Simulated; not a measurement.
# Bands by layer and vacuum level of bilayer ScClO, part 2 of 2

Aim: the bands that angle-resolved photoemission would see on bilayer ScClO, and the vacuum level.

DFT, r2SCAN, plane-wave PAW, default files, scalar-relativistic.

So far, gap on the k-mesh (eV): step 2 (the crystal that the slab is cut from) 4.43.

## (4) Layer-resolved bands, DOS and potential

This is the main run. States are solved along the surface zone's path and weighed by where they lie along the normal, since photoemission sees the top layers.

input.yaml

```yaml
crystal:
  lattice:
    - [3.57137, 0.0, 0.0]
    - [0.0, 3.57137, 0.0]
    - [0.0, 0.0, 28.1015024813]
  atoms:
    - { symbol: Cl, position: [0.5, 0.0, 0.7247366111] }
    - { symbol: Sc, position: [0.0, 0.5, 0.6717845791] }
    - { symbol: O, position: [0.0, 0.0, 0.6347182762] }
    - { symbol: O, position: [0.5, 0.5, 0.6347182762] }
    - { symbol: Sc, position: [0.5, 0.0, 0.5976055738] }
    - { symbol: Cl, position: [0.0, 0.5, 0.5454912996] }
    - { symbol: Cl, position: [0.5, 0.0, 0.4545087004] }
    - { symbol: Sc, position: [0.0, 0.5, 0.4023944262] }
    - { symbol: O, position: [0.0, 0.0, 0.3652817238] }
    - { symbol: O, position: [0.5, 0.5, 0.3652817238] }
    - { symbol: Sc, position: [0.5, 0.0, 0.3282154209] }
    - { symbol: Cl, position: [0.0, 0.5, 0.2752633889] }
kpoints:
  mp_grid: { grid: [8, 8, 1] }
scf:
  occupations: { method: fermi_dirac, width: 0.02 }
  n_extra_bands: 12
hamiltonian:
  xc: r2scan
  pseudopotentials: { kind: paw }
output:
  forces: true
  write_potential: true
  volumetric_format: []
  efg: { contact_densities: true }
  dos:
    projected: true
    de: 0.05
    e_range: [-30, 12]
    method: { smearing: { sigma: 0.12, scheme: gaussian } }
  eigenstates:
    kpoints:
      - [0.5, 0.5, 0.0]
      - [0.46428571, 0.46428571, 0.0]
      - [0.42857143, 0.42857143, 0.0]
      - [0.39285714, 0.39285714, 0.0]
      - [0.35714286, 0.35714286, 0.0]
      - [0.32142857, 0.32142857, 0.0]
      # [... 26 more points ...]
      - [0.5, 0.4, 0.0]
      - [0.5, 0.45, 0.0]
    e_range: [-8.0, 6.0]
    unfold:
      supercell_matrix: [[1, 0, 0], [0, 1, 0], [0, 0, 1]]
      layers:
        axis: 3
        edges: [0.132923, 0.383838, 0.391425, 0.608575, 0.616161, 0.867076]
```

On the command line:

```sh
$ dft run input.yaml --threads 4 --pin off --max-ram 8192MiB --backend cpu --events-out ev --progress --plain --runs-dir out
```

Run time: 24 s. Hardware: 4 threads of AMD EPYC 7B13 (Zen 3), shared host; peak memory 1.8 GiB; 91 s of CPU time.

This step gave:

```
free energy                                                         : -15198.5696 eV
Fermi energy                                                        : 1.634 eV
gap on the k-mesh                                                   : 4.532 eV
ionisation potential, upper face                                    : 8.121 eV
upper vacuum level less the lowest empty level (Kohn–Sham affinity) : 3.627 eV
ionisation potential, lower face                                    : 8.121 eV
gap on the path                                                     : 4.494 eV
```

A(k,E), total over k along the path and E. Zero: valence-band maximum.

Values in eV⁻¹, 12 rows by 16 columns, each cell a mean:
```
 4.8  3.2  3.0  5.2  6.3  6.7  7.8  7.2  6.7  8.0 10.4 10.7  8.2  5.1  3.8  4.8
 0.8  1.8  2.2  1.7  1.1  1.0  1.6  1.2  0.5  0.5  0.4  0.5  0.7  1.6  1.6  0.8
 0.1  0.1  0.1  0.1  0.1  0.1  0.1  0.1  0.1  0.1  0.1  0.1  0.1  0.1  0.1  0.1
 0.1  0.1  0.1  0.1  0.1  0.1  0.1  0.1  0.1  0.1  0.1  0.1  0.1  0.1  0.1  0.1
 0.1  0.1  0.1  0.1  0.1  0.1  0.1  0.1  0.1  0.1  0.1  0.1  0.1  0.1  0.1  0.1
 0.2  0.2  0.3  0.4  0.5  0.8  1.0  0.9  0.6  0.4  0.3  0.3  0.2  0.2  0.2  0.2
 7.3  6.3  6.0  5.8  6.0  7.5  8.6  8.0  7.6  7.8  7.6  7.1  6.1  5.0  6.7  7.2
 5.3  6.2  6.3  7.2  8.3  7.4  6.5  6.9  7.0  4.3  4.1  5.1  6.6  7.9  5.8  5.2
 5.6  5.5  5.3  4.5  2.9  1.8  1.5  1.6  2.1  4.8  5.2  4.5  4.2  4.2  5.0  5.6
 2.8  3.1  4.9  5.4  4.6  3.5  2.3  3.0  5.4  6.7  7.6  7.8  7.2  4.4  3.4  2.8
 4.0  3.9  2.7  2.2  3.2  4.2  5.3  4.7  2.8  1.7  0.7  0.6  1.3  3.8  4.0  4.0
 0.4  0.3  0.2  0.2  0.1  0.2  0.2  0.2  0.1  0.1  0.1  0.1  0.1  0.2  0.3  0.4
```
Columns: k along the path (Å⁻¹) from 0 to 3.00; rows upwards: E (eV) from -5.45 to 5.50.

A(k,E), top over k along the path and E. Zero: valence-band maximum.

Values in eV⁻¹, 12 rows by 16 columns, each cell a mean:
```
1.36 0.93 0.87 1.52 1.81 1.93 2.20 2.06 1.93 2.30 2.95 3.04 2.35 1.48 1.09 1.38
0.25 0.53 0.63 0.49 0.30 0.29 0.43 0.32 0.15 0.13 0.13 0.13 0.22 0.47 0.47 0.25
0.03 0.03 0.04 0.03 0.03 0.03 0.04 0.04 0.03 0.03 0.03 0.03 0.03 0.04 0.03 0.03
0.02 0.02 0.02 0.02 0.03 0.03 0.03 0.03 0.03 0.02 0.02 0.02 0.02 0.02 0.02 0.03
0.03 0.03 0.03 0.03 0.04 0.04 0.05 0.04 0.04 0.03 0.03 0.03 0.03 0.03 0.03 0.03
0.09 0.09 0.10 0.12 0.15 0.24 0.32 0.27 0.17 0.12 0.09 0.08 0.07 0.07 0.08 0.09
2.71 2.23 2.04 1.98 2.06 2.56 2.85 2.66 2.47 2.34 2.13 1.95 1.78 1.59 2.40 2.70
1.77 2.18 2.18 2.22 2.37 2.17 1.88 2.06 2.29 1.49 1.51 1.86 2.33 2.86 2.04 1.75
1.75 1.65 1.54 1.46 0.96 0.51 0.44 0.44 0.50 1.55 1.94 1.77 1.45 1.20 1.50 1.74
0.54 0.74 1.58 1.90 1.78 1.38 0.89 1.20 2.15 2.53 2.69 2.75 2.52 1.36 0.85 0.54
1.64 1.61 1.11 0.91 1.23 1.64 2.11 1.87 1.03 0.57 0.22 0.17 0.47 1.51 1.62 1.64
0.16 0.12 0.08 0.06 0.05 0.06 0.07 0.06 0.05 0.04 0.04 0.04 0.04 0.06 0.10 0.15
```
Columns: k along the path (Å⁻¹) from 0 to 3.00; rows upwards: E (eV) from -5.45 to 5.50.

A(k,E), middle over k along the path and E. Zero: valence-band maximum.

Values in eV⁻¹, 12 rows by 16 columns, each cell a mean:
```
1.8 1.2 1.1 2.0 2.4 2.6 3.1 2.8 2.5 3.0 3.9 4.0 3.0 1.9 1.4 1.8
0.3 0.6 0.8 0.6 0.4 0.4 0.6 0.5 0.2 0.2 0.2 0.2 0.3 0.6 0.6 0.3
0.0 0.0 0.0 0.0 0.0 0.0 0.0 0.0 0.0 0.0 0.0 0.0 0.0 0.0 0.0 0.0
0.0 0.0 0.0 0.0 0.0 0.0 0.0 0.0 0.0 0.0 0.0 0.0 0.0 0.0 0.0 0.0
0.0 0.0 0.0 0.0 0.0 0.0 0.0 0.0 0.0 0.0 0.0 0.0 0.0 0.0 0.0 0.0
0.1 0.1 0.1 0.1 0.2 0.3 0.4 0.4 0.2 0.1 0.1 0.1 0.1 0.1 0.1 0.1
1.7 1.7 1.7 1.7 1.8 2.3 2.8 2.5 2.6 3.0 3.2 3.2 2.4 1.7 1.7 1.6
1.4 1.5 1.8 2.7 3.5 3.0 2.7 2.7 2.3 1.2 1.0 1.1 1.7 2.0 1.5 1.4
2.0 2.1 2.1 1.4 0.9 0.7 0.6 0.7 1.0 1.6 1.1 0.9 1.2 1.7 2.0 2.0
1.6 1.5 1.5 1.3 0.8 0.5 0.4 0.5 0.8 1.3 1.9 2.0 1.8 1.6 1.6 1.6
0.5 0.5 0.4 0.3 0.5 0.7 0.8 0.7 0.6 0.4 0.2 0.2 0.3 0.6 0.5 0.5
0.1 0.1 0.0 0.0 0.0 0.0 0.0 0.0 0.0 0.0 0.0 0.0 0.0 0.0 0.0 0.1
```
Columns: k along the path (Å⁻¹) from 0 to 3.00; rows upwards: E (eV) from -5.45 to 5.50.

Peaks of A(k,E) at the labelled points: for each region the eleven nearest the zero at most, each over 6 % of that point's highest, and the highest may be left out; weight and spread sum the levels within three half widths or 0.3 eV, so near peaks share levels. Peaks of the spectral function, the first 40 of 88 rows:

```csv
point,weight on,E (eV),A (1/eV),weight near the peak,rms spread of levels (eV)
M,total,-4.35,15.44,4,0.012
M,total,-2.95,9.009,4,0.138
M,total,-2.67,10.01,6,0.198
M,total,-2.47,10.2,6,0.179
M,total,-2.23,9.315,4,0.116
M,total,-1.19,12.19,4,0.054
M,total,-1.13,12.53,4,0.054
M,total,-0.71,23.63,8,0.065
M,total,4.81,12.08,4,0.047
M,top,-4.33,6.476,1.677,0.012
M,top,-2.93,1.151,0.893,0.114
M,top,-2.67,3.373,1.721,0.157
M,top,-2.47,3.909,1.938,0.162
M,top,-2.25,2.155,1.241,0.109
M,top,-1.19,4.367,1.433,0.054
M,top,-1.13,4.321,1.433,0.054
M,top,-0.71,9.665,2.876,0.044
M,top,4.79,3.574,1.185,0.047
M,middle,-4.35,1.825,0.456,0.01
M,middle,-2.95,6.527,2.12,0.121
M,middle,-2.67,3.019,2.45,0.18
M,middle,-2.47,2.287,2.043,0.191
M,middle,-2.23,4.941,1.492,0.096
M,middle,-1.11,3.089,2.58,0.156
M,middle,-0.83,7.567,2.574,0.127
M,middle,4.81,4.332,1.433,0.047
M,middle,5.59,6.486,2.823,0.097
Γ,total,-4.21,5.454,2,0.075
Γ,total,-4.07,5.961,6,0.183
Γ,total,-3.77,16.39,4,0
Γ,total,-2.81,8.22,2,0
Γ,total,-1.83,4.563,1,0
Γ,total,-1.19,14.31,5,0.062
Γ,total,-0.85,10.96,4,0.084
Γ,total,-0.69,11.06,5,0.126
Γ,total,-0.53,7.027,3,0.08
Γ,total,-0.11,14.75,5,0.057
Γ,total,4.61,9.477,4,0.111
Γ,top,-4.21,1.779,0.65,0.075
Γ,top,-4.07,2.126,2.43,0.169
```

The DOS has structure finer than the step of the table below, so its rows give means over 2 eV, whole bins alone (the curve runs from -27.7 to 5.08 eV). Peaks (eV: height): total -27.3: 61.2, -13.5: 19.7, -2.9: 17.7, -0.6: 24.7; Cl 3p -2.9: 4.99, -1.9: 7.19, -1.2: 9.44, -0.6: 16.3; O 2p -3.4: 6.36, -2.9: 9.26, -1.2: 6.97, -0.5: 7.27; Sc 3d -2.9: 2.76, 4.7: 14.2; Sc 4s -17.6: 0.642, -13.6: 0.587, -3.4: 0.377, -2.9: 0.334.

* holds the states left over by the projection beside any projected weight of its own. DOS against E, zero at the valence-band maximum; means over each step; 7 of 9 lines; values in states/eV/cell:

```csv
E (eV),total,Cl 3p,O 2p,Sc 3d,Sc 4s,Sc 4p*,Cl 3s
-26,0.0193,0,1.8e-4,1.7e-5,1.0e-5,0,0
-24,0,0,0,0,0,0,0
-22,0,0,0,0,0,0,0
-20,0,0,0,0,0,0,0
-18,2.64,0.00266,0.00716,0.179,0.234,0.123,0.00284
-16,1.36,7.9e-4,0.00213,0.145,0.00959,0.0470,1.9e-4
-14,4.00,0.00930,0.00868,0.110,0.122,0.00580,3.72
-12,6.3e-5,0,0,0,0,0,6.1e-5
-10,0,0,0,0,0,0,0
-8,0,0,0,0,0,0,0
-6,0,0,0,0,0,0,0
-4,5.82,1.04,3.54,0.923,0.176,0.0867,0.0377
-2,10.8,5.39,3.94,1.11,0.185,0.108,0.0283
0,7.38,4.66,2.27,0.362,0.0147,0.0616,0.00794
2,0,0,0,0,0,0,0
4,3.16,0.0424,0.0511,2.97,0.0364,0.0459,0.00855
```

Simulated valence spectra by photon energy, shown to 13 eV, since a deeper line would dwarf them at some energies; the 100 % can be that line's tail at the edge; this run's widths, added to any smearing of the DOS itself: Gaussian 0.1 eV, Lorentzian 0.2 eV plus 0.08 an eV of depth. Table of intensity by binding energy, zero at the valence-band maximum; values in % of the maximum within 13 eV:

```csv
binding energy (eV),21.2 eV,100 eV,1486.7 eV,5414.7 eV,5950 eV
-1.0,2.40,2.64,2.77,1.94,1.82
-0.5,4.71,4.99,5.00,3.24,3.02
0.0,22.2,22.4,21.9,12.9,11.9
0.5,91.6,92.9,88.8,50.9,46.8
1.0,76.3,77.5,74.7,43.7,40.3
1.5,59.4,62.0,56.9,34.3,31.8
2.0,52.6,54.3,51.2,31.7,29.5
2.5,39.5,45.2,30.7,19.0,17.7
3.0,53.8,64.4,35.0,21.5,20.1
3.5,43.2,54.0,24.9,16.3,15.3
4.0,30.4,39.3,15.6,10.5,10.0
4.5,11.9,15.5,7.03,5.23,5.00
5.0,4.17,5.46,3.55,3.03,2.91
5.5,2.24,3.03,2.70,2.57,2.49
6.0,1.45,2.07,2.40,2.49,2.42
6.5,1.03,1.59,2.31,2.57,2.51
7.0,0.781,1.32,2.34,2.75,2.69
7.5,0.614,1.16,2.45,3.03,2.97
8.0,0.497,1.07,2.65,3.41,3.35
8.5,0.412,1.04,2.93,3.91,3.85
9.0,0.347,1.04,3.32,4.60,4.54
9.5,0.297,1.10,3.86,5.54,5.47
10.0,0.257,1.20,4.63,6.87,6.80
10.5,0.225,1.38,5.76,8.84,8.77
11.0,0.199,1.67,7.52,11.9,11.9
11.5,-,2.19,10.5,17.2,17.2
12.0,-,3.16,16.1,27.3,27.3
12.5,-,5.26,28.2,49.3,49.3
```

Maxima picked by a test of local sharpness, so broad peaks and shoulders can be missing; peaks within 0.45 eV of a curve's cut are left out. Valence peaks, by row:

```csv
photon energy (eV),binding energy (eV),height (% of the maximum within 13 eV),main shell,its share (%)
21.2,2.945,54.54,O 2p,52.2
21.2,1.845,53.74,Cl 3p,59.33
21.2,1.195,77.63,Cl 3p,57.2
21.2,0.6453,100,Cl 3p,65.2
100,17.1,19.36,O 2s,82.48
100,13.6,16.11,Cl 3s,84.38
100,2.945,65.21,O 2p,59
100,1.845,55.38,Cl 3p,44.73
100,1.195,81.34,Cl 3p,43.36
100,0.5953,100,Cl 3p,51.26
1487,17.1,52.06,O 2s,87.24
1487,13.6,93.3,Cl 3s,94.83
1487,2.945,35.69,Cl 3p,66.43
1487,1.895,52.76,Cl 3p,84.53
1487,0.6453,100,Cl 3p,90.21
5415,17.1,56.53,O 2s,83.85
5415,13.6,167.9,Cl 3s,97.03
5415,2.945,21.77,Cl 3p,64
5415,1.895,32.63,Cl 3p,80.25
5415,0.6453,57.66,Cl 3p,91.59
5950,17.1,54.72,O 2s,83.52
5950,13.6,168,Cl 3s,97.13
5950,2.945,20.33,Cl 3p,62.98
5950,1.895,30.31,Cl 3p,79.37
5950,0.6453,53.06,Cl 3p,91.43
```

The planar mean, electrostatic potential oscillates, so the rows of the table below give means over windows of 1.24 Å about each position, cut where the curve ends. Its maxima inside the range that stand out by 2 % of the span (Å: eV): 8.5: -1.52, 9.6: -4.59, 10.9: -4.60, 12.1: -1.85, 14.1: 7.16, 16.0: -1.85, 17.2: -4.60, 18.5: -4.59, 19.6: -1.52. Its minima: 7.8: -3.28, 9.2: -6.52, 10.3: -7.49, 11.3: -6.57, 12.6: -3.45, 15.5: -3.45, 16.8: -6.57, 17.8: -7.49, 18.9: -6.52, 20.3: -3.28.

From the valence-band maximum. The planar mean, electrostatic potential by z; means over each step:

```csv
z (Å),"planar mean, electrostatic potential (eV)"
0.62,8.12
1.86,8.12
3.10,8.12
4.34,8.12
5.58,8.07
6.82,5.17
8.06,-2.38
9.30,-5.25
10.54,-6.17
11.78,-3.97
13.02,-0.314
14.26,5.67
15.50,-2.28
16.74,-4.95
17.98,-6.16
19.22,-4.16
20.46,-1.17
21.70,7.30
22.94,8.11
24.18,8.12
25.42,8.12
26.66,8.12
27.90,8.12
```

The intensity has structure finer than the step of the table below, so its rows give means over 1 eV, whole bins alone (the curve runs from -27.7 to 1.38 eV). Peaks (eV: height): Cl K-beta -0.7: 99.8; Cl K-beta, E along x -1.1: 91.9; Cl K-beta, E along y -1.1: 91.9; Cl K-beta, E along z -0.6: 140; Cl L2,3 -13.6: 99.6.

Shapes are the site's partial DOS without matrix elements, which overweights lines from ligand s bands. Intensity against emission energy less the core level's binding energy, zero at the valence-band maximum; means over each step; 7 of 10 lines; values in % of the unpolarised maximum:

```csv
emission energy less the core level's binding energy (eV),Cl K-beta,"Cl K-beta, E along x","Cl K-beta, E along y","Cl K-beta, E along z","Cl L2,3",Sc L-alpha,O K
-27,0.110,0.117,0.117,0.0942,0.242,0.818,1.08
-26,0.0898,0.0947,0.0947,0.0801,0.263,0.521,0.569
-25,0.0790,0.0818,0.0818,0.0734,0.301,0.395,0.287
-24,0.0775,0.0794,0.0794,0.0738,0.357,0.389,0.179
-23,0.0808,0.0822,0.0822,0.0780,0.435,0.452,0.133
-22,0.0868,0.0879,0.0879,0.0846,0.543,0.588,0.112
-21,0.0952,0.0959,0.0959,0.0938,0.700,0.854,0.105
-20,0.106,0.106,0.106,0.107,0.936,1.43,0.107
-19,0.123,0.120,0.120,0.128,1.32,3.01,0.124
-18,0.148,0.140,0.140,0.163,2.01,8.54,0.180
-17,0.171,0.164,0.164,0.185,3.34,15.8,0.231
-16,0.185,0.183,0.183,0.190,6.62,7.78,0.182
-15,0.219,0.217,0.217,0.225,18.9,4.00,0.190
-14,0.290,0.280,0.280,0.310,72.0,6.33,0.285
-13,0.322,0.313,0.313,0.338,60.4,5.38,0.290
-12,0.338,0.341,0.341,0.333,15.0,1.90,0.266
-11,0.399,0.407,0.407,0.383,5.70,1.08,0.312
-10,0.497,0.509,0.509,0.472,2.97,0.880,0.399
-9,0.646,0.663,0.663,0.610,1.82,0.891,0.543
-8,0.881,0.906,0.906,0.831,1.23,1.08,0.793
-7,1.29,1.32,1.32,1.22,0.894,1.56,1.29
-6,2.12,2.14,2.14,2.06,0.695,2.92,2.61
-5,4.54,4.32,4.32,4.99,0.672,10.8,10.4
-4,14.0,13.5,13.5,15.0,1.51,62.5,64.1
-3,33.0,38.8,38.8,21.4,1.36,89.4,87.2
-2,59.3,69.9,69.9,38.0,1.09,62.8,57.5
-1,90.8,86.0,86.0,100,0.888,69.6,85.3
0,46.6,34.7,34.7,70.4,0.379,20.1,39.3
```

Recipe: projected DOS times atomic cross section and asymmetry factor (unpolarised light, 54.7° from the beam), occupied states only, Fermi edge at 77 K, a Lorentzian width of 0.2 eV growing by 0.08 eV per eV of binding energy, and a resolution of 0.1 eV. Each atom is damped by exp[−depth/(λ cos θ)], θ = 30° from the normal, λ from the universal curve. Curves are cut 10 eV under the photon energy, above any shell that the free atom's threshold puts out of reach, or at the lower edge of the window: 11.2 eV at 21.2 eV, 27.7 eV at 100 eV, 27.7 eV at 1486.7 eV, 27.7 eV at 5414.7 eV and 27.7 eV at 5950 eV. A star in tables and legends marks shells that hold the states left over by the projection (0.3 % of the filled ones), a stand-in for orbitals that the files don't project on. Matrix elements of the solid and inelastic losses aren't modelled, nor non-dipole terms, which matter above 3 keV.

How the area divides among the shells (%):

```csv
shell,21.2 eV,100 eV,1486.7 eV,5414.7 eV,5950 eV
Cl 3s,0.0,6.7,20.7,39.0,40.5
Cl 3p,48.0,22.2,18.8,11.3,10.7
Sc 4s,0.0,0.2,0.7,1.5,1.5
Sc 3p,0.0,17.1,42.8,32.8,31.8
Sc 3d,11.3,11.3,0.7,0.1,0.1
O 2s,0.0,10.0,13.6,14.5,14.5
O 2p,40.6,32.6,2.7,0.8,0.7
```

Regions along c: top from 17.3 to 24.4 Å, middle from 11.0 to 17.1 Å.

States with weight above 0.08 nearest the zero at M of the zone, within the window kept, -4.4 to 5.6 eV (levels that the program groups as degenerate share a row):

```csv
E (eV),"weight, total","weight, top","weight, middle"
-2.94,2.00,0.20,1.57
-2.67,2.00,0.70,0.55
-2.46,2.00,0.83,0.33
-2.23,2.00,0.41,1.16
-1.22,2.00,0.76,0.33
-1.11,2.00,0.68,0.51
-0.82,2.00,0.13,1.74
-0.71,2.00,0.96,0.02
-0.71,2.00,0.80,0.28
-0.64,2.00,0.98,0.02
```

States with weight above 0.08 nearest the zero at Γ of the zone, within the window kept, -4.4 to 5.6 eV (levels that the program groups as degenerate share a row):

```csv
E (eV),"weight, total","weight, top","weight, middle"
-1.82,1.00,0.19,0.62
-1.28,2.00,0.40,1.17
-1.20,1.00,0.33,0.33
-1.15,2.00,0.71,0.53
-0.85,2.00,0.68,0.63
-0.68,2.00,0.51,0.98
-0.51,1.00,0.38,0.21
-0.17,2.00,0.84,0.29
-0.09,2.00,0.69,0.59
-0.02,1.00,0.20,0.57
```

States with weight above 0.08 nearest the zero at X of the zone, within the window kept, -4.4 to 5.6 eV (levels that the program groups as degenerate share a row):

```csv
E (eV),"weight, total","weight, top","weight, middle"
-2.83,2.00,0.68,0.60
-2.74,2.00,0.84,0.23
-2.73,2.00,0.87,0.17
-2.64,2.00,0.79,0.38
-1.50,2.00,0.67,0.56
-1.33,2.00,0.85,0.20
-0.84,2.00,0.75,0.47
-0.62,2.00,0.40,1.16
-0.57,2.00,0.07,1.87
-0.46,2.00,0.99,0.02
```

The largest force component on a free atom is 0.034 eV/Å, a little over the usual target of 0.03 eV/Å.

## (5) Summary of results

* ionisation potential: 8.12 eV
* electron affinity (Kohn–Sham): 3.63 eV

**Reading.** The valence top of bilayer ScClO lies 8.12 eV below the vacuum and the lowest empty level 3.63 eV. The gap on the path is indirect, from a point between Γ and X to a point between M and Γ. At 21.2 eV the valence spectrum has its highest listed peaks within 10.8 eV at 0.6 eV (Cl 3p), 1.2 eV (Cl 3p), 1.8 eV (Cl 3p) and 2.9 eV (O 2p). At 1486.7 eV the valence spectrum has its highest listed peaks within 13 eV at 0.6 eV (Cl 3p), 1.9 eV (Cl 3p) and 2.9 eV (Cl 3p). The shell named is the one with most of the intensity, cross sections included, not always the one with most states there. In the main run, from 1486.7 eV towards hard X-rays the Cl 3s share grows by 20 points, as its cross section falls more slowly with photon energy than those of the shells it gains on. The structure comes from a computed Materials Project entry, not from a measurement. The in-plane lattice is the parent's, not this functional's own, and band edges are sensitive to such strain. Where the k-mesh misses a band edge that the path finds, ionisation potential and affinity are moved to the path's edges (step: bands). The affinity uses the Kohn–Sham gap, which is too small, so the true affinity is lower and the true ionisation potential usually higher.

[Logs are printed without paths, hosts, clocks, repeated set-up lines and the standing remarks that a program may print on its own settings, such as how far it seeks lower states.]

[Hosts, paths, dates, database ids (printed as entryN), source tags and the programs' standing remarks are cut or masked in the printed files.]

[Maps of the electrostatic potential energy from the program leave out the sawtooth potential of an applied field or a dipole correction, so their vacuum need not be flat; work functions include it.]
